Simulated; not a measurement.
## GaAs (F-43m): mode 4 T2 against volume, fitted and tested on a withheld row

System: GaAs (F-43m), 1 Ga and 1 As in the cell. From the study “Phonons of GaAs (F-43m) against volume”.

Method: DFT PBE, scalar-relativistic, plane waves, PAW; PAW set soft_1. Settings shared by all rows: cutoff 420 eV, 12×12×12 k-mesh. At volume ratio 1.02, 1.04 and 1.06 the gap on the mesh is under 0.05 eV, where mesh and smearing no longer suit, so these members are left out. These are harmonic frequencies at zero temperature: anharmonic shifts, linewidths and thermal expansion are left out. Only the zone centre was solved, so an instability at another wavevector cannot show here.

Each mode is tracked from rest by its pattern, and modes that stay within 0.3 cm⁻¹ of each other stand once; members with a gap under 0.05 eV are left out; shape and atoms are relaxed in each cell where symmetry leaves them free.

Computed values, one withheld:

```tsv
volume (Å³/atom)	mode 4 T2 (cm⁻¹)
21.342	285.94
21.816	278.58
22.29	271.52
22.764	264.73
23.239	258.20
23.476	255.02
23.713	?
```

What mode 4 T2 should the row at volume = 23.713 Å³/atom hold? Fit a suitable law to the other rows.

**Law.** A mode obeys ln ω = const − γ ln V where its Grüneisen parameter γ is constant; over this range γ drifts, so a parabola in u = ln(V/22.764) is fitted. In symbols, ln ω = c0 + c1 u + c2 u², with mode 4 T2 in cm⁻¹.

**Fit.** Least squares on 6 rows gives c0 = 5.57869, c1 = -1.2074 and c2 = -0.18787.

```tsv
volume (Å³/atom)	ln ω	computed	fit	computed − fit
21.342	5.6558	285.94	285.942	-0.002
21.816	5.6297	278.58	278.581	-0.001
22.29	5.6040	271.52	271.514	0.006
22.764	5.5787	264.73	264.725	0.005
23.239	5.5537	258.20	258.185	0.015
23.476	5.5413	255.02	255.016	0.004
```

At u = 0 the slope gives γ = −c1 = 1.21, and γ changes by −2 c2 = 0.376 per unit of ln V.

**Prediction.** At volume = 23.713 Å³/atom, the fit gives ln ω = 5.5291, so the law predicts 251.908 cm⁻¹. The computed value is 251.90 cm⁻¹, 0.008 below the prediction (under 0.1 % of it). The row lies beyond the fitted rows, so this is an extrapolation.

Measured cost of this study's runs, whether or not they are used above (PBE, GaAs, 2 atoms, k-mesh 12×12×12, cutoff 420 eV), all on 4 threads of Arm Neoverse V1, shared host:

| run | runs | wall time |
| --- | --- | --- |
| cell relaxation | 2 | 4.5 to 9.1 s each |
| DFPT phonons | 7 | 13 to 16 s each |
| SCF | 6 | 1.8 to 2.2 s each |

[Logs are printed without paths, hosts, clocks, repeated set-up lines and the standing remarks that a program may print on its own settings, such as how far it seeks lower states.]

[Hosts, paths, dates, database ids (printed as entryN), source tags and the programs' standing remarks are cut or masked in the printed files.]
